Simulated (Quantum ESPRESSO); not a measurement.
# Angle-resolved view of monolayer H-MoS2, part 7 of 7

How far below the vacuum do the levels of monolayer H-MoS2 lie, and where along the normal do they sit?

From the literature, measured:
- Band energy, valence band maximum at K above that at Gamma: 0.16 eV (scanning tunnelling spectroscopy; monolayer grown on HOPG; 77 K; Difference of STS thresholds assigned to K and Gamma; monolayer on graphite). “Determination of band alignment in the single-layer MoS2/WSe2 heterojunction”, 2015, pmc:4518320.
- Spin–orbit splitting, valence band splitting at K: 144 meV (ARPES, EDC fit, hv=31 eV; MBE-grown epitaxial monolayer islands on graphene/Ir(111); 20 K; From a fit to the energy distribution curve at K; supported on graphene/Ir(111)). “Narrow photoluminescence peak of epitaxial MoS2 on graphene/Ir(111)”, 2018, arxiv:1809.01886.
- Band energy, energy difference between valence band at Gamma and VBM at K (VBM higher): 300 meV (nano-ARPES; CVD-grown monolayer transferred onto Au film, annealed in UHV; Gamma states hybridised with Au; band at Gamma hybridized with Au substrate and overlapping Au bulk states; about 100 meV mismatch with freestanding monolayer calculation). “Spectral functions of CVD grown MoS2 monolayers after chemical transfer onto Au surface”, 2020, arxiv:2008.02548.

Quantum ESPRESSO 7.5; DFT, PBEsol, plane waves, ultrasoft GBRV pseudopotentials, scalar-relativistic (the session's first sound run).

So far: Relaxation; Self-consistent run; Planar potential and vacuum level; Bands by layer; With spin–orbit coupling: self-consistent run; With spin–orbit coupling: planar potential.

## Step 9: With spin–orbit coupling

Level of this step: DFT, PBEsol, plane waves, norm-conserving PseudoDojo pseudopotentials, with spin-orbit coupling (Quantum ESPRESSO).

The bands are solved at chosen points on the fixed potential.

Input file bands.in:

```
&control
  calculation = 'bands'
  prefix = 'pes'
  outdir = './tmp'
  pseudo_dir = './pp'
  verbosity = 'high'
/
&system
  ibrav = 0
  nat = 3
  ntyp = 2
  ecutwfc = 80.0
  ecutrho = 320.0
  occupations = 'smearing'
  nbnd = 42
  smearing = 'fd'
  degauss = 0.00147
  noncolin = .true.
  lspinorb = .true.
/
&electrons
  conv_thr = 1.8e-08
  mixing_beta = 0.3
  electron_maxstep = 120
  mixing_mode = 'local-TF'
  diago_full_acc = .true.
/
ATOMIC_SPECIES
S 32.0600 S.upf
Mo 95.9500 Mo.upf
CELL_PARAMETERS angstrom
 3.168999940 0.000000000 0.000000000
 -1.584499970 2.744433170 0.000000000
 0.000000000 0.000000000 18.130295470
ATOMIC_POSITIONS crystal
S 0.666666670 0.333333330 0.585192230
Mo 0.333333330 0.666666670 0.500000000
S 0.666666670 0.333333330 0.414807770
K_POINTS crystal
61
 0.33333333 0.33333333 0.00000000 1
 0.31666667 0.31666667 0.00000000 1
 0.30000000 0.30000000 0.00000000 1
 0.28333333 0.28333333 0.00000000 1
 0.26666667 0.26666667 0.00000000 1
 0.25000000 0.25000000 0.00000000 1
 ! [... 53 more points ...]
 0.34166667 0.31666667 0.00000000 1
 0.33333333 0.33333333 0.00000000 1
```

Run with:

```console
$ OMP_NUM_THREADS=1 mpirun -n 4 pw.x -nk 4 -in bands.in > bands.out
```

Output:

```text
[banner, memory and clock lines left out]
Program PWSCF v.7.5 starts

          URL

     Atomic positions and unit cell read from directory:
     ./tmp/pes.save/

     Message from routine setup:
     using ibrav=0 with symmetry is DISCOURAGED, use correct ibrav instead

     G-vector sticks info

     bravais-lattice index     =            0
     lattice parameter (alat)  =       5.9885  a.u.
     unit-cell volume          =    1064.0851 (a.u.)^3
     number of atoms/cell      =            3
     number of atomic types    =            2
     number of electrons       =        26.00
     number of Kohn-Sham states=           42
     kinetic-energy cutoff     =      80.0000  Ry
     charge density cutoff     =     320.0000  Ry
     Exchange-correlation= PBESOL
                           (   1   4  10   8   0   0   0)
     Non magnetic calculation with spin-orbit

     celldm(1)=   5.988542  celldm(2)=   0.000000  celldm(3)=   0.000000
     celldm(4)=   0.000000  celldm(5)=   0.000000  celldm(6)=   0.000000

     crystal axes: (cart. coord. in units of alat)
               a(1) = (   1.000000   0.000000   0.000000 )
               a(2) = (  -0.500000   0.866025   0.000000 )
               a(3) = (   0.000000   0.000000   5.721141 )

     reciprocal axes: (cart. coord. in units 2 pi/alat)
               b(1) = (  1.000000  0.577351 -0.000000 )
               b(2) = (  0.000000  1.154701  0.000000 )
               b(3) = (  0.000000 -0.000000  0.174790 )

     PseudoPot. # 1 for S  read from file:
     ./pp/S.upf
     Pseudo is Norm-conserving + core correction, Zval =  6.0
     Generated using ONCVPSP code by D. R. Hamann
     Using radial grid of 1146 points, 10 beta functions with:
                l(1) =   0
                l(2) =   0
                l(3) =   1
                l(4) =   1
                l(5) =   1
                l(6) =   1
                l(7) =   2
                l(8) =   2
                l(9) =   2
               l(10) =   2

     PseudoPot. # 2 for Mo read from file:
     ./pp/Mo.upf
     Pseudo is Norm-conserving + core correction, Zval = 14.0
     Generated using ONCVPSP code by D. R. Hamann
     Using radial grid of 1640 points, 10 beta functions with:
                l(1) =   0
                l(2) =   0
                l(3) =   1
                l(4) =   1
                l(5) =   1
                l(6) =   1
                l(7) =   2
                l(8) =   2
                l(9) =   2
               l(10) =   2

     atomic species   valence    mass     pseudopotential
     S                 6.00    32.06000     S ( 1.00)
     Mo               14.00    95.95000     Mo( 1.00)

     12 Sym. Ops. (no inversion) found

                                    s                        frac. trans.

      isym =  1     identity

 cryst.   s( 1) = (     1          0          0      )
                  (     0          1          0      )
                  (     0          0          1      )

 cart.    s( 1) = (  1.0000000  0.0000000  0.0000000 )
                  (  0.0000000  1.0000000  0.0000000 )
                  (  0.0000000  0.0000000  1.0000000 )

      isym =  2     180 deg rotation - cart. axis [0,1,0]

 cryst.   s( 2) = (    -1          0          0      )
                  (     1          1          0      )
                  (     0          0         -1      )

 cart.    s( 2) = ( -1.0000000  0.0000000  0.0000000 )
                  (  0.0000000  1.0000000  0.0000000 )
                  (  0.0000000  0.0000000 -1.0000000 )

      isym =  3     120 deg rotation - cryst. axis [0,0,1]

 cryst.   s( 3) = (     0          1          0      )
                  (    -1         -1          0      )
                  (     0          0          1      )

 cart.    s( 3) = ( -0.5000000 -0.8660258  0.0000000 )
                  (  0.8660250 -0.5000000  0.0000000 )
                  (  0.0000000  0.0000000  1.0000000 )

      isym =  4     120 deg rotation - cryst. axis [0,0,-1]

 cryst.   s( 4) = (    -1         -1          0      )
                  (     1          0          0      )
                  (     0          0          1      )

 cart.    s( 4) = ( -0.5000000  0.8660258  0.0000000 )
                  ( -0.8660250 -0.5000000  0.0000000 )
                  (  0.0000000  0.0000000  1.0000000 )

      isym =  5     180 deg rotation - cryst. axis [1,-1,0]

 cryst.   s( 5) = (     0         -1          0      )
[...]
cart.    s( 5) = (  0.5000000 -0.8660258  0.0000000 )
[...]
isym =  6     180 deg rotation - cryst. axis [2,1,0]

 cryst.   s( 6) = (     1          1          0      )
[...]
cart.    s( 6) = (  0.5000000  0.8660258  0.0000000 )
[...]
isym =  7     inv. 180 deg rotation - cart. axis [0,0,1]

 cryst.   s( 7) = (     1          0          0      )
[...]
cart.    s( 7) = (  1.0000000  0.0000000  0.0000000 )
[...]
isym =  8     inv. 180 deg rotation - cart. axis [1,0,0]

 cryst.   s( 8) = (    -1          0          0      )
[...]
cart.    s( 8) = ( -1.0000000  0.0000000  0.0000000 )
[...]
isym =  9     inv.  60 deg rotation - cryst. axis [0,0,1]

 cryst.   s( 9) = (    -1         -1          0      )
[...]
cart.    s( 9) = ( -0.5000000  0.8660258  0.0000000 )
[...]
isym = 10     inv.  60 deg rotation - cryst. axis [0,0,-1]

 cryst.   s(10) = (     0          1          0      )
[...]
cart.    s(10) = ( -0.5000000 -0.8660258  0.0000000 )
[...]
isym = 11     inv. 180 deg rotation - cryst. axis [0,1,0]

 cryst.   s(11) = (     1          1          0      )
                  (     0         -1          0      )
                  (     0          0          1      )

 cart.    s(11) = (  0.5000000  0.8660258  0.0000000 )
                  (  0.8660250 -0.5000000  0.0000000 )
                  (  0.0000000  0.0000000  1.0000000 )

      isym = 12     inv. 180 deg rotation - cryst. axis [1,1,0]

 cryst.   s(12) = (     0         -1          0      )
                  (    -1          0          0      )
                  (     0          0          1      )

 cart.    s(12) = (  0.5000000 -0.8660258  0.0000000 )
                  ( -0.8660250 -0.5000000  0.0000000 )
                  (  0.0000000  0.0000000  1.0000000 )

   Cartesian axes

     site n.     atom                  positions (alat units)
         1        S      tau(   1) = (   0.5000000   0.2886750   3.3479673  )
         2        Mo     tau(   2) = (  -0.0000000   0.5773500   2.8605705  )
[...]
k(    4) = (   0.2833333   0.4907480   0.0000000), wk =   0.0163934
        k(    5) = (   0.2666667   0.4618804   0.0000000), wk =   0.0163934
        k(    6) = (   0.2500000   0.4330129   0.0000000), wk =   0.0163934
        k(    7) = (   0.2333333   0.4041454   0.0000000), wk =   0.0163934
        k(    8) = (   0.2166667   0.3752779   0.0000000), wk =   0.0163934
        k(    9) = (   0.2000000   0.3464103   0.0000000), wk =   0.0163934
        k(   10) = (   0.1833333   0.3175428   0.0000000), wk =   0.0163934
        k(   11) = (   0.1666667   0.2886753   0.0000000), wk =   0.0163934
        k(   12) = (   0.1500000   0.2598077   0.0000000), wk =   0.0163934
        k(   13) = (   0.1333333   0.2309402   0.0000000), wk =   0.0163934
        k(   14) = (   0.1166667   0.2020727   0.0000000), wk =   0.0163934
        k(   15) = (   0.1000000   0.1732052   0.0000000), wk =   0.0163934
        k(   16) = (   0.0833333   0.1443376   0.0000000), wk =   0.0163934
[...]
cryst. coord.
[...]
k(   54) = (   0.3916667   0.2166667   0.0000000), wk =   0.0163934
        k(   55) = (   0.3833333   0.2333333   0.0000000), wk =   0.0163934
        k(   56) = (   0.3750000   0.2500000   0.0000000), wk =   0.0163934
        k(   57) = (   0.3666667   0.2666667   0.0000000), wk =   0.0163934
        k(   58) = (   0.3583333   0.2833333   0.0000000), wk =   0.0163934
        k(   59) = (   0.3500000   0.3000000   0.0000000), wk =   0.0163934
        k(   60) = (   0.3416667   0.3166667   0.0000000), wk =   0.0163934
        k(   61) = (   0.3333333   0.3333333   0.0000000), wk =   0.0163934

     Dense  grid:   102711 G-vectors     FFT dimensions: (  36,  36, 200)

     Dynamical RAM for                 wfc:      16.48 MB

     Dynamical RAM for     wfc (w. buffer):      16.48 MB

     Dynamical RAM for           str. fact:       3.13 MB

     Dynamical RAM for           local pot:       0.00 MB

     Dynamical RAM for          nlocal pot:      20.01 MB

     Dynamical RAM for                qrad:       7.52 MB

     Dynamical RAM for          rho,v,vnew:      42.54 MB

     Dynamical RAM for           G-vectors:       6.66 MB

     Dynamical RAM for          h,s,v(r/c):       0.32 MB

     Dynamical RAM for          <psi|beta>:       0.13 MB

     Dynamical RAM for                 psi:      32.96 MB

     Dynamical RAM for                hpsi:      32.96 MB

     Dynamical RAM for      wfcinit/wfcrot:      24.76 MB

     The potential is recalculated from file :
     ./tmp/pes.save/charge-density

     Starting wfcs are   36 randomized atomic wfcs +    6 random wfcs

     Band Structure Calculation
     Davidson diagonalization with overlap

     Computing kpt #:     1  of    16 on this pool

     Computing kpt #:     2  of    16 on this pool

     Computing kpt #:     3  of    16 on this pool

     Computing kpt #:     4  of    16 on this pool

     Computing kpt #:     5  of    16 on this pool

     Computing kpt #:     6  of    16 on this pool

     Computing kpt #:     7  of    16 on this pool

     Computing kpt #:     8  of    16 on this pool

     Computing kpt #:     9  of    16 on this pool

     Computing kpt #:    10  of    16 on this pool

     Computing kpt #:    11  of    16 on this pool

     Computing kpt #:    12  of    16 on this pool

     Computing kpt #:    13  of    16 on this pool

     Computing kpt #:    14  of    16 on this pool

     Computing kpt #:    15  of    16 on this pool

     Computing kpt #:    16  of    16 on this pool

     ethr =  6.92E-11,  avg # of iterations = 54.1

     End of band structure calculation

          k = 0.3333 0.5774 0.0000 ( 12822 PWs)   bands (ev):

   -61.1394 -61.1394 -37.0993 -37.0730 -34.6867 -34.6327 -34.5680 -34.5509
   -12.4696 -12.4012 -12.3564 -12.3523  -6.0165  -6.0098  -5.1604  -5.1249
    -4.6721  -4.6083  -4.0652  -4.0475  -3.3907  -3.3405  -2.5941  -2.5706
    -0.5749  -0.4277   1.1890   1.1922   2.6321   2.6652   3.1256   3.2659
     4.5013   4.5845   6.6825   6.8065   7.1424   7.1457   9.1155   9.1243
    10.0213  10.0486

          k = 0.3167 0.5485 0.0000 ( 12810 PWs)   bands (ev):

   -61.1395 -61.1395 -37.0987 -37.0727 -34.6863 -34.6339 -34.5656 -34.5497
   -12.4799 -12.4122 -12.3618 -12.3576  -5.9970  -5.9901  -5.2510  -5.2153
    -4.5745  -4.5162  -4.0417  -4.0294  -3.4163  -3.3691  -2.5615  -2.5414
    -0.6052  -0.4619   1.2304   1.2317   2.6431   2.6744   3.0875   3.2266
     4.4825   4.5640   6.6592   6.7612   7.2202   7.2453   9.0722   9.0808
     9.9401   9.9663

          k = 0.3000 0.5196 0.0000 ( 12824 PWs)   bands (ev):

   -61.1401 -61.1401 -37.0969 -37.0717 -34.6844 -34.6363 -34.5596 -34.5467
   -12.5129 -12.4478 -12.3784 -12.3742  -5.9368  -5.9295  -5.4091  -5.3781
    -4.3891  -4.3419  -3.9812  -3.9775  -3.4846  -3.4432  -2.4719  -2.4594
    -0.6914  -0.5574   1.3360   1.3479   2.6676   2.6920   2.9740   3.1079
     4.4338   4.5100   6.6672   6.7440   7.3764   7.4256   8.9433   8.9511
     9.7240   9.7445

          k = 0.2833 0.4907 0.0000 ( 12832 PWs)   bands (ev):

   -61.1411 -61.1411 -37.0935 -37.0697 -34.6806 -34.6379 -34.5515 -34.5423
[...]
9.4397   9.4497

          k = 0.2667 0.4619 0.0000 ( 12832 PWs)   bands (ev):

[...]
9.1502   9.1548

          k = 0.2500 0.4330 0.0000 ( 12821 PWs)   bands (ev):

[...]
8.9185   8.9431

          k = 0.2333 0.4041 0.0000 ( 12843 PWs)   bands (ev):

[...]
8.8015   8.8319

          k = 0.2167 0.3753 0.0000 ( 12861 PWs)   bands (ev):

[...]
8.6330   8.6415

          k = 0.2000 0.3464 0.0000 ( 12875 PWs)   bands (ev):

[...]
8.3559   8.3642

          k = 0.1833 0.3175 0.0000 ( 12875 PWs)   bands (ev):

[...]
8.3123   8.3340

          k = 0.1667 0.2887 0.0000 ( 12879 PWs)   bands (ev):

[...]
8.5420   8.5521

          k = 0.1500 0.2598 0.0000 ( 12881 PWs)   bands (ev):

[...]
8.6295   8.6297

          k = 0.1333 0.2309 0.0000 ( 12883 PWs)   bands (ev):

[...]
8.4631   8.4631

          k = 0.1167 0.2021 0.0000 ( 12877 PWs)   bands (ev):

[...]
8.0419   8.0475

          k = 0.1000 0.1732 0.0000 ( 12901 PWs)   bands (ev):

[...]
7.5758   7.5819

          k = 0.0833 0.1443 0.0000 ( 12917 PWs)   bands (ev):

[...]
7.1401   7.1444

[...]
k = 0.3917 0.4763 0.0000 ( 12832 PWs)   bands (ev):

[...]
9.3745   9.4155

          k = 0.3833 0.4907 0.0000 ( 12804 PWs)   bands (ev):

[...]
9.5130   9.5497

          k = 0.3750 0.5052 0.0000 ( 12796 PWs)   bands (ev):

[...]
9.6425   9.6759

          k = 0.3667 0.5196 0.0000 ( 12800 PWs)   bands (ev):

[...]
9.7607   9.7915

          k = 0.3583 0.5340 0.0000 ( 12798 PWs)   bands (ev):

[...]
9.8639   9.8929

          k = 0.3500 0.5485 0.0000 ( 12794 PWs)   bands (ev):

[...]
9.9466   9.9744

          k = 0.3417 0.5629 0.0000 ( 12816 PWs)   bands (ev):

[...]
-4.6456  -4.5844  -4.0566  -4.0409  -3.3969  -3.3475  -2.5864  -2.5638
    -0.5820  -0.4357   1.1994   1.2015   2.6356   2.6682   3.1167   3.2568
     4.4961   4.5788   6.6687   6.7835   7.1692   7.1815   9.1061   9.1148
    10.0016  10.0290

          k = 0.3333 0.5774 0.0000 ( 12822 PWs)   bands (ev):

   -61.1394 -61.1394 -37.0993 -37.0730 -34.6867 -34.6327 -34.5680 -34.5509
   -12.4696 -12.4012 -12.3564 -12.3523  -6.0165  -6.0098  -5.1604  -5.1249
    -4.6721  -4.6083  -4.0652  -4.0475  -3.3907  -3.3405  -2.5941  -2.5706
    -0.5749  -0.4277   1.1890   1.1922   2.6321   2.6652   3.1256   3.2659
     4.5013   4.5845   6.6825   6.8065   7.1424   7.1457   9.1155   9.1243
    10.0213  10.0486

     XML data file, pseudopotentials, collected wavefunctions

                                        0.00s GPU  (    1009 calls)
```

Run time: 2 min. Hardware: 4 MPI ranks of AMD EPYC 9R45, shared host; 8.1 min of CPU time.

This step gave:

| Property | Result |
| --- | --- |
| gap on the path | 1.617 eV |
| least direct gap on the path | 1.617 eV |
| valence top on path | 1.00e-4 eV |

The electronic bands at the labelled points (eV, zero at the valence-band maximum; v1 is the highest filled band, c1 the lowest empty one):

```csv
point,v4,v3,v2,v1,c1,c2,c3,c4
K,-2.17,-2.14,-0.15,0.00,1.62,1.62,3.06,3.09
halfway,-1.05,-1.02,-0.88,-0.81,1.91,1.99,2.49,2.51
Γ,-1.56,-1.56,0.00,0.00,2.73,2.73,2.81,2.81
halfway,-1.32,-1.32,-0.77,-0.77,2.20,2.20,2.39,2.39
M,-1.03,-1.03,-0.68,-0.68,2.23,2.23,2.78,2.78
halfway,-1.89,-1.88,-0.44,-0.33,2.10,2.15,3.00,3.15
K,-2.17,-2.14,-0.15,0.00,1.62,1.62,3.06,3.09
```

The path shows a direct gap of 1.62 eV (valence top at K, conduction bottom at K).

## Step 10: Results

```json
{
 "ionisation potential": "5.96 eV",
 "electron affinity (Kohn–Sham)": "4.33 eV"
}
```

In words: The valence top of monolayer H-MoS2 lies 5.96 eV below the vacuum and the lowest empty level 4.33 eV without spin–orbit coupling (5.94 and 4.33 eV with it). The gap on the path is indirect, from Γ to K; with spin–orbit coupling it is direct at K, 1.62 eV. The scalar-relativistic gap is 0.78 eV wider than in the crystal as given, the usual direction, since the bands that disperse along the stacking narrow in few sheets; relaxation of the sheet may add to it. Against experiment, the valence top at K less that at Γ, with spin–orbit coupling, is 0.00 eV here and 0.16 eV measured (“Determination of band alignment in the single-layer MoS2/WSe2 heterojunction”, 2015, pmc:4518320), 0.16 eV lower in the calculation. Against experiment, the spin–orbit splitting of the valence top at K is 0.15 eV here and 0.14 eV measured (“Narrow photoluminescence peak of epitaxial MoS2 on graphene/Ir(111)”, 2018, arxiv:1809.01886), alike to 0.05 eV. The measured sheets lay on substrates, which the free-standing cell leaves out. The in-plane lattice is the parent's, not this functional's own, and band edges are sensitive to such strain. The affinity uses the Kohn–Sham gap, which is too small, so the true affinity is lower and the true ionisation potential usually higher.

[Logs are printed without paths, hosts, clocks, repeated set-up lines and the standing remarks that a program may print on its own settings, such as how far it seeks lower states.]

[Hosts, paths, dates, database ids (printed as entryN), source tags and the programs' standing remarks are cut or masked in the printed files.]

[Maps of the electrostatic potential energy from the unnamed code leave out the sawtooth potential of an applied field or a dipole correction, so their vacuum need not be flat; work functions include it.]
